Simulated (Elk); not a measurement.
# RbVF3: moments or none, part 2 of 2

Aim: find out whether RbVF3 carries moments when they start parallel, and what they gain.

Elk 11.2.3 (patched build); PBE with U = 3.46 eV, J = 0.90 eV on V d; all-electron APW+lo, Dirac cores, scalar-relativistic bands.

So far. Step 2 (Order 1, typed as ferro +): After 19 cycles the largest moment stands at 2.54 μB.

## (3) Start 2: no spin polarisation

A run without seeds gives the energy of the state without moments.

File elk.in:

```
tasks
  0

xctype
  20

rgkmax
  7.0

nempty
  12

swidth
  0.003

epsengy
  1e-05

maxscl
  100

lmaxi
  2

sppath
  './'

avec
  7.90283465318 0.00000000000 0.00000000000
  0.00000000000 7.90283465318 0.00000000000
  0.00000000000 0.00000000000 7.90283465318

atoms
  3
  'Rb.in'
  1
  0.0000000000 0.0000000000 0.0000000000   0.000000 0.000000 0.000000
  'V.in'
  1
  0.5000000000 0.5000000000 0.5000000000   0.000000 0.000000 0.000000
  'F.in'
  3
  0.5000000000 0.5000000000 0.0000000000   0.000000 0.000000 0.000000
  0.0000000000 0.5000000000 0.5000000000   0.000000 0.000000 0.000000
  0.5000000000 0.0000000000 0.5000000000   0.000000 0.000000 0.000000

ngridk
  6 6 6

dft+u
  1 1
  2 2 0.127153 0.033074
```

Started as:

```
$ OMP_NUM_THREADS=2 elk
```

Numbers of over 12 decimals in the logs are rounded to 6 here.

Log:

```text
Warning(gndstate): forces or DFT+U at lmaxo under 8 : 6
  [figures from our tests cut]: type lmaxo 8 and lmaxapw 10

--- INFO.OUT ---
┌─────────────────────────┐
│ Elk code version 11.2.3 │
└─────────────────────────┘

All units are atomic (Hartree, Bohr, etc.)

┌─────────────────────────────────────────────────┐
│ Ground-state run starting from atomic densities │
└─────────────────────────────────────────────────┘

Lattice vectors :
   7.902834653       0.000000000       0.000000000
   0.000000000       7.902834653       0.000000000
   0.000000000       0.000000000       7.902834653

Species : 1 (Rb)
 parameters loaded from : Rb.in
 name : rubidium
 nuclear charge    :   -37.00000000
 electronic charge :    37.00000000
 atomic mass :    155798.2686
 muffin-tin radius :    2.600000000
 number of radial points in muffin-tin :   1193
 inner part over the whole radius :   0.9947532429E-02
 number on inner part of muffin-tin    :    847
 approximate nuclear radius :   0.7999050501E-04
 number of mesh points to nuclear radius :    413
 atomic positions (lattice), magnetic fields (Cartesian) :
  1 :   0.00000000  0.00000000  0.00000000    0.00000000  0.00000000  0.00000000

Species : 2 (V)
 parameters loaded from : V.in
 name : vanadium
 nuclear charge    :   -23.00000000
 electronic charge :    23.00000000
 atomic mass :    92860.67382
 muffin-tin radius :    2.128045815
 number of radial points in muffin-tin :    993
 inner part over the whole radius :   0.9964938917E-02
 number on inner part of muffin-tin    :    697
 approximate nuclear radius :   0.6897515165E-04
 number of mesh points to nuclear radius :    329
 atomic positions (lattice), magnetic fields (Cartesian) :
  1 :   0.50000000  0.50000000  0.50000000    0.00000000  0.00000000  0.00000000

Species : 3 (F)
 parameters loaded from : F.in
 name : fluorine
 nuclear charge    :   -9.000000000
 electronic charge :    9.000000000
 atomic mass :    34631.97045
 muffin-tin radius :    1.773371512
 number of radial points in muffin-tin :    593
 inner part over the whole radius :   0.9822490887E-02
 number on inner part of muffin-tin    :    408
 approximate nuclear radius :   0.5278478738E-04
 number of mesh points to nuclear radius :    176
 atomic positions (lattice), magnetic fields (Cartesian) :
  1 :   0.50000000  0.50000000  0.00000000    0.00000000  0.00000000  0.00000000
  2 :   0.00000000  0.50000000  0.50000000    0.00000000  0.00000000  0.00000000
  3 :   0.50000000  0.00000000  0.50000000    0.00000000  0.00000000  0.00000000

Total number of atoms per unit cell :    5
Total muffin-tin volume :    184.0720596
 ratio of muffin-tin to unit cell volume :   0.3729401877

Spin treatment :
 spin-unpolarised

Number of Bravais lattice symmetries :   48
Number of crystal symmetries         :   48
Crystal has inversion symmetry
Real symmetric eigensolver will be used

k-point grid :      6     6     6
k-point offset :    0.000000000       0.000000000       0.000000000
k-point set is reduced with full crystal symmetry group
Total number of k-points :       20

Muffin-tin radius times maximum |G+k| :    7.000000000
 using average radius
Maximum |G+k| for APW functions       :    3.483224668
Maximum (1/2)|G+k|²                   :    6.066427043
Maximum |G| for potential and density :    12.00000000
Constant for pseudocharge density :    8
 order of it for each species :   15  15  15
 order of it for pair densities of each species (exact exchange by exxq0 0: 15) :   15  11   6
Radial integration step length :    1

G-vector grid sizes :     32    32    32
Number of G-vectors :    14363

Maximum angular momentum used for
 APW functions            :    8
 outer part of muffin-tin :    6
 inner part of muffin-tin :    2

Number of empty states         :     60
Total number of valence states :     82
Total number of core states    :     44

Third-order local-orbitals added for an l without core states : T
Total number of local-orbitals :     59

Exchange-correlation functional :     20     0     0
 Perdew-Burke-Ernzerhof, Phys. Rev. Lett. 77, 3865 (1996)
 gradient requirement :    1
 generalised gradient approximation (GGA)

DFT+U calculation
 fully localised limit (FLL)
 see Phys. Rev. B 52, R5467 (1995)
 species : 2 (V), l = 2, U =   0.12715300, J =   0.03307400

Smearing type :    3
 Fermi-Dirac
Smearing width :   0.3000000000E-02
Effective electronic temperature (K) :    947.3250744

Mixing type :    3
 Broyden mixing, J. Phys. A: Math. Gen. 17, L317 (1984)

Kohn-Sham potential initialised from atomic data

┌──────────────────────────────┐
│ Self-consistent loop started │
└──────────────────────────────┘

┌─────────────────┐
│ Loop number : 1 │
└─────────────────┘

Energies :
 Fermi                       :     0.95454800377627E-01
 sum of occupied eigenvalues :     -2462.3790735808
 electron kinetic            :      4327.6757591216
 core electron kinetic       :      4128.4147474681
 Coulomb                     :     -8380.9756983625
 Coulomb potential           :     -6547.6649887050
 nuclear-nuclear             :     -569.77532228185
 electron-nuclear            :     -9088.1496221852
 Hartree                     :      1276.9492461046
 Madelung                    :     -5107.1432040100
 xc potential                :     -242.38984399738
 exchange                    :     -174.26246825644
 correlation                 :     -3.764555
 DFT+U                       :     0.48743952371832E-01
 electron entropic           :    -0.66703319667183E-02
 total energy                :     -4231.2848892289

Density of states at Fermi energy :    240.1693367
 (states/Hartree/unit cell)

Estimated indirect band gap :   0.1581224639E-03
 from k-point 6 to k-point 14
Estimated direct band gap   :   0.3575067690E-03
 at k-point 14

Charges :
 core                        :    44.00000000
 valence                     :    43.00000000
 interstitial                :    4.446420457
 muffin-tins (core leakage)
  species : 1 (Rb)
   atom 1                    :    35.30795949     (  0.9412405672E-04)
  species : 2 (V)
   atom 1                    :    20.81698922     ( -0.2126256931E-06)
  species : 3 (F)
   atom 1                    :    8.809543611     ( -0.2853221837E-06)
   atom 2                    :    8.809543611     ( -0.2853221837E-06)
   atom 3                    :    8.809543611     ( -0.2853221837E-06)
 total in muffin-tins        :    82.55357954
 total calculated charge     :    86.99949468
 total charge                :    87.00000000
 error                       :   0.5053215595E-03

[... earlier loops left out ...]

┌──────────────────┐
│ Loop number : 20 │
└──────────────────┘

Energies :
 Fermi                       :     0.242598
 sum of occupied eigenvalues :     -2451.0268224726
 electron kinetic            :      4324.9997808618
 core electron kinetic       :      4127.7430447506
 Coulomb                     :     -8378.0090612731
 Coulomb potential           :     -6545.4763842958
 nuclear-nuclear             :     -569.77532228185
 electron-nuclear            :     -9084.2034324141
 Hartree                     :      1275.9696934228
 Madelung                    :     -5105.2708691252
 xc potential                :     -230.55021903863
 exchange                    :     -173.83195092837
 correlation                 :     -3.765873
 DFT+U                       :     0.50650973209215E-01
 electron entropic           :    -0.61997785030643E-02
 total energy                :     -4230.5626531156

Density of states at Fermi energy :    223.5691291
 (states/Hartree/unit cell)

Estimated indirect band gap :   0.9782872623E-03
 from k-point 14 to k-point 10
Estimated direct band gap   :   0.5064610542E-02
 at k-point 15

Charges :
 core                        :    44.00000000
 valence                     :    43.00000000
 interstitial                :    4.725620747
 muffin-tins (core leakage)
  species : 1 (Rb)
   atom 1                    :    35.43693002     (  0.9324654423E-04)
  species : 2 (V)
   atom 1                    :    20.90963546     ( -0.2126256273E-06)
  species : 3 (F)
   atom 1                    :    8.642604591     ( -0.2852996590E-06)
   atom 2                    :    8.642604591     ( -0.2852996590E-06)
   atom 3                    :    8.642604591     ( -0.2852996590E-06)
 total in muffin-tins        :    82.27437925
 total calculated charge     :    86.99951974
 total charge                :    87.00000000
 error                       :   0.4802568088E-03

┌──────────────────────────────┐
│ Self-consistent loop stopped │
└──────────────────────────────┘

Warning : forces or DFT+U at lmaxo under 8 : 6

Wrote STATE.OUT
```

It took 61 s on 2 threads of Arm Neoverse V2, shared host; peak memory 0.18 GiB.

Numbers from this step:

- density of states at the Fermi level: 8.216 states/eV/cell
- final state: non-magnetic (no spin polarisation)

It lies 3071 meV a seeded atom over the first start.

## (4) A faulty input

A slip in the input shows what the program catches and what it lets pass.

File elk.in:

```
tasks
  0

xctype
  20

rgkmax
  7.0

nempty
  12

swidth
  0.003

reducebf
  0.6

epsengy
  1e-05

maxscl
  60

lmaxi
  2

spinpol
  .true.

sppath
  './'

scale
  0.52917721

avec
  7.90283465318 0.00000000000 0.00000000000
  0.00000000000 7.90283465318 0.00000000000
  0.00000000000 0.00000000000 7.90283465318

atoms
  3
  'Rb.in'
  1
  0.0000000000 0.0000000000 0.0000000000   0.000000 0.000000 0.000000
  'V.in'
  1
  0.5000000000 0.5000000000 0.5000000000   0.000000 0.000000 -0.300000
  'F.in'
  3
  0.5000000000 0.5000000000 0.0000000000   0.000000 0.000000 0.000000
  0.0000000000 0.5000000000 0.5000000000   0.000000 0.000000 0.000000
  0.5000000000 0.0000000000 0.5000000000   0.000000 0.000000 0.000000

ngridk
  6 6 6

dft+u
  1 1
  2 2 0.127153 0.033074
```

Started as:

```
$ OMP_NUM_THREADS=2 elk
```

Log:

```text
Warning(linengy): could not find 6 linearisation energies in s.c. loop 1
Warning(linengy): could not find 6 linearisation energies in s.c. loop 2
Warning(linengy): could not find 6 linearisation energies in s.c. loop 3
Warning(linengy): could not find 6 linearisation energies in s.c. loop 4
Warning(linengy): could not find 6 linearisation energies in s.c. loop 5
Warning(linengy): could not find 6 linearisation energies in s.c. loop 6
Warning(linengy): could not find 6 linearisation energies in s.c. loop 7
Warning(linengy): could not find 6 linearisation energies in s.c. loop 8
Warning(linengy): could not find 6 linearisation energies in s.c. loop 9
Warning(linengy): could not find 6 linearisation energies in s.c. loop 10
Warning(linengy): could not find 6 linearisation energies in s.c. loop 11
Warning(linengy): could not find 6 linearisation energies in s.c. loop 12
Warning(linengy): could not find 6 linearisation energies in s.c. loop 13
Warning(linengy): could not find 6 linearisation energies in s.c. loop 14
Warning(linengy): could not find 6 linearisation energies in s.c. loop 15
Warning(linengy): could not find 6 linearisation energies in s.c. loop 16
Warning(linengy): could not find 6 linearisation energies in s.c. loop 17
Warning(linengy): could not find 6 linearisation energies in s.c. loop 18
Warning(linengy): could not find 6 linearisation energies in s.c. loop 19
Warning(linengy): could not find 6 linearisation energies in s.c. loop 20
Warning(linengy): could not find 6 linearisation energies in s.c. loop 21
Warning(gndstate): too few loops for a start from a stronger field : 60
 a state with a moment may lie lower: a larger maxscl lets the run look
Warning(linengy): could not find 6 linearisation energies in s.c. loop 22
Warning(gndstate): core states of species 1 leak from the muffin-tin :   0.4910972920E-02
Warning(gndstate): core states of species 2 leak from the muffin-tin :   0.6748192684E-03
Warning(gndstate): core states of species 3 leak from the muffin-tin :   0.1268593491E-03
Warning(wrtlin): the occupied levels lie far from the species files' linearisation
 energy, as in boxes, molecules and slabs, so that totals stand high :    2.688318744
 autolinengy with lorbcnd and nxlo 2 mends most of it
Warning(gndstate): a run that a magnetic field began ends without a moment :   0.2246911248E-04
 a state with one may lie lower: start from a stronger field (bfieldc or bfcmt of 10)
Warning(gndstate): forces or DFT+U at lmaxo under 8 : 6
  [figures from our tests cut]: type lmaxo 8 and lmaxapw 10

--- INFO.OUT ---
┌─────────────────────────┐
│ Elk code version 11.2.3 │
└─────────────────────────┘

All units are atomic (Hartree, Bohr, etc.)

┌─────────────────────────────────────────────────┐
│ Ground-state run starting from atomic densities │
└─────────────────────────────────────────────────┘

Lattice vectors :
   4.181999993       0.000000000       0.000000000
   0.000000000       4.181999993       0.000000000
   0.000000000       0.000000000       4.181999993

Species : 1 (Rb)
 parameters loaded from : Rb.in
 name : rubidium
 nuclear charge    :   -37.00000000
 electronic charge :    37.00000000
 atomic mass :    155798.2686
 muffin-tin radius :    2.006231870
 number of radial points in muffin-tin :   1193
 inner part over the whole radius :   0.9913850713E-02
 number on inner part of muffin-tin    :    841
 approximate nuclear radius :   0.7999050501E-04
 number of mesh points to nuclear radius :    420
 atomic positions (lattice), magnetic fields (Cartesian) :
  1 :   0.00000000  0.00000000  0.00000000    0.00000000  0.00000000  0.00000000

Species : 2 (V)
 parameters loaded from : V.in
 name : vanadium
 nuclear charge    :   -23.00000000
 electronic charge :    23.00000000
 atomic mass :    92860.67382
 muffin-tin radius :    1.113272725
 number of radial points in muffin-tin :    993
 inner part over the whole radius :   0.9959034257E-02
 number on inner part of muffin-tin    :    684
[...]
Total number of k-points :       20

Muffin-tin radius times maximum |G+k| :    7.000000000
 using average radius
Maximum |G+k| for APW functions       :    6.011503633
Maximum (1/2)|G+k|²                   :    18.06908797
Maximum |G| for potential and density :    12.02300827
Constant for pseudocharge density :    6
 order of it for each species :   13   8   4
 order of it for pair densities of each species (exact exchange by exxq0 0: 13) :   13   8   4
Radial integration step length :    1

G-vector grid sizes :     18    18    18
Number of G-vectors :     2109

Maximum angular momentum used for
 APW functions            :    8
 outer part of muffin-tin :    6
 inner part of muffin-tin :    2

Number of empty states         :     60
Total number of valence states :    164
Total number of core states    :     44

Third-order local-orbitals added for an l without core states : T
Total number of local-orbitals :     59

Exchange-correlation functional :     20     0     0
 Perdew-Burke-Ernzerhof, Phys. Rev. Lett. 77, 3865 (1996)
 gradient requirement :    1
 generalised gradient approximation (GGA)

DFT+U calculation
 fully localised limit (FLL)
 see Phys. Rev. B 52, R5467 (1995)
 species : 2 (V), l = 2, U =   0.12715300, J =   0.03307400

Smearing type :    3
 Fermi-Dirac
Smearing width :   0.3000000000E-02
Effective electronic temperature (K) :    947.3250744

Mixing type :    3
 Broyden mixing, J. Phys. A: Math. Gen. 17, L317 (1984)

Kohn-Sham potential initialised from atomic data

┌──────────────────────────────┐
│ Self-consistent loop started │
└──────────────────────────────┘

[... earlier loops left out ...]

┌──────────────────┐
│ Loop number : 22 │
└──────────────────┘

Energies :
 Fermi                       :      2.978227
 sum of occupied eigenvalues :     -2250.4847264650
 electron kinetic            :      4383.3461237405
 core electron kinetic       :      4117.5381244911
 Coulomb                     :     -8415.2729969495
 Coulomb potential           :     -6392.9616642349
 nuclear-nuclear             :     -1076.7139724757
 electron-nuclear            :     -8301.9822951403
 Hartree                     :      963.42327066649
 Madelung                    :     -5218.7921648320
 xc potential                :     -240.86918597068
 xc effective B-field        :    -0.72508357785440E-11
 external B-field            :      0.000000
 exchange                    :     -180.73760466623
 correlation                 :     -4.534146
 DFT+U                       :     0.40479810308399E-01
 electron entropic           :    -0.11043325875467E-02
 total energy                :     -4217.1592483405
 (external B-field energy excluded from total)

Density of states at Fermi energy :    37.58293368
 (states/Hartree/unit cell)

Estimated indirect band gap :   0.2797382979E-02
 from k-point 10 to k-point 10
Estimated direct band gap   :   0.2797382979E-02
 at k-point 10

Charges :
 core                        :    44.00000000
 valence                     :    43.00000000
 interstitial                :    11.28932390
 muffin-tins (core leakage)
  species : 1 (Rb)
   atom 1                    :    38.09477319     (  0.4910972920E-02)
  species : 2 (V)
   atom 1                    :    18.65819668     (  0.6748192684E-03)
  species : 3 (F)
   atom 1                    :    6.319235410     (  0.1268593491E-03)
   atom 2                    :    6.319235410     (  0.1268593491E-03)
   atom 3                    :    6.319235410     (  0.1268593491E-03)
 total in muffin-tins        :    75.71067610
 total calculated charge     :    86.97166897
 total charge                :    87.00000000
 error                       :   0.2833103255E-01

Moments :
 interstitial                :   0.5486388891E-05
 muffin-tins
  species : 1 (Rb)
   atom 1                    :   0.7704900788E-06
  species : 2 (V)
   atom 1                    :   0.1083648426E-04
  species : 3 (F)
   atom 1                    :   0.1791916416E-05
   atom 2                    :   0.1791916416E-05
   atom 3                    :   0.1791916416E-05
 total in muffin-tins        :   0.1698272359E-04
 total moment                :   0.2246911248E-04

┌──────────────────────────────┐
│ Self-consistent loop stopped │
└──────────────────────────────┘

Warning : core states of species 1 leak from the muffin-tin :   0.4910972920E-02

Warning : core states of species 2 leak from the muffin-tin :   0.6748192684E-03

Warning : core states of species 3 leak from the muffin-tin :   0.1268593491E-03

Warning : the occupied levels lie far from the species files' linearisation energy :    2.688318744

Warning : a run that a magnetic field began ends without a moment :   0.2246911248E-04
 a state with one may lie lower: start from a stronger field (bfieldc or bfcmt of 10)

Warning : forces or DFT+U at lmaxo under 8 : 6

Wrote STATE.OUT
```

The job ended after 3 min (2 threads; peak memory 0.22 GiB).

Convergence was reached, yet the input spoils the result.

The fault in the input: lattice vectors in angstrom read as bohr.

The largest moment is 0 μB against 2.54 μB in the first run, and the free energy lies +368 eV from it.

The lengths end up 0.53 of those meant, as when ångström are read as bohr, and the atoms are crushed together.

## (5) The states side by side

These are free energies at a smearing of 0.0816 eV, so its entropy term is in the differences. They are divided by the number of seeded atoms, so that cells of unlike size compare.

Orders:

| start | final state | typed order kept | energy over the lowest (meV a seeded atom) | largest sphere moment (μB) | net moment (μB a primitive cell) | DOS at the Fermi level (states/eV a primitive cell) | mesh matched | CPU time (s) |
| --- | --- | --- | --- | --- | --- | --- | --- | --- |
| ferro + | ferromagnetic | yes | 0 | 2.537 | 3 | 0 | yes | 314.5 |
| no spin polarisation | non-magnetic | - | 3071 | 0 | 0 | 8.216 | yes | 117.6 |

## (6) Summary of results

```json
{
 "lower run": "with moments",
 "largest site moment": "2.54 μB",
 "run without spin seeds, over the lowest": "3071 meV a seeded atom"
}
```

What this shows: The crystal holds moments, up to 2.54 μB, and gains 3071 meV a seeded atom by them. Under a U a spinless open shell is left with part-filled orbitals, which the U penalises, so its energy is no clean measure of what the moments gain. No antiferromagnetic order was tried, so the session says nothing on how the moments order. With a GGA and lmaxo under 10 this build's totals carry angular errors that reach some ten meV an atom in oxides, so smaller differences are in doubt. Under a U a part-filled d shell can order its orbitals; no such lower state was searched for, and the cell's symmetry can forbid it.

[Logs and program files are shortened in this print: banners, set-up blocks, solver, clock and traceback lines can be left out without a mark of their own.]

[Logs are printed without paths, hosts, clocks, repeated set-up lines and the standing remarks that a program may print on its own settings, such as how far it seeks lower states.]

[Hosts, paths, dates, database ids (printed as entryN), source tags and the programs' standing remarks are cut or masked in the printed files.]

[Where a cell is said to come from a database of computed structures, the database is the Materials Project.]
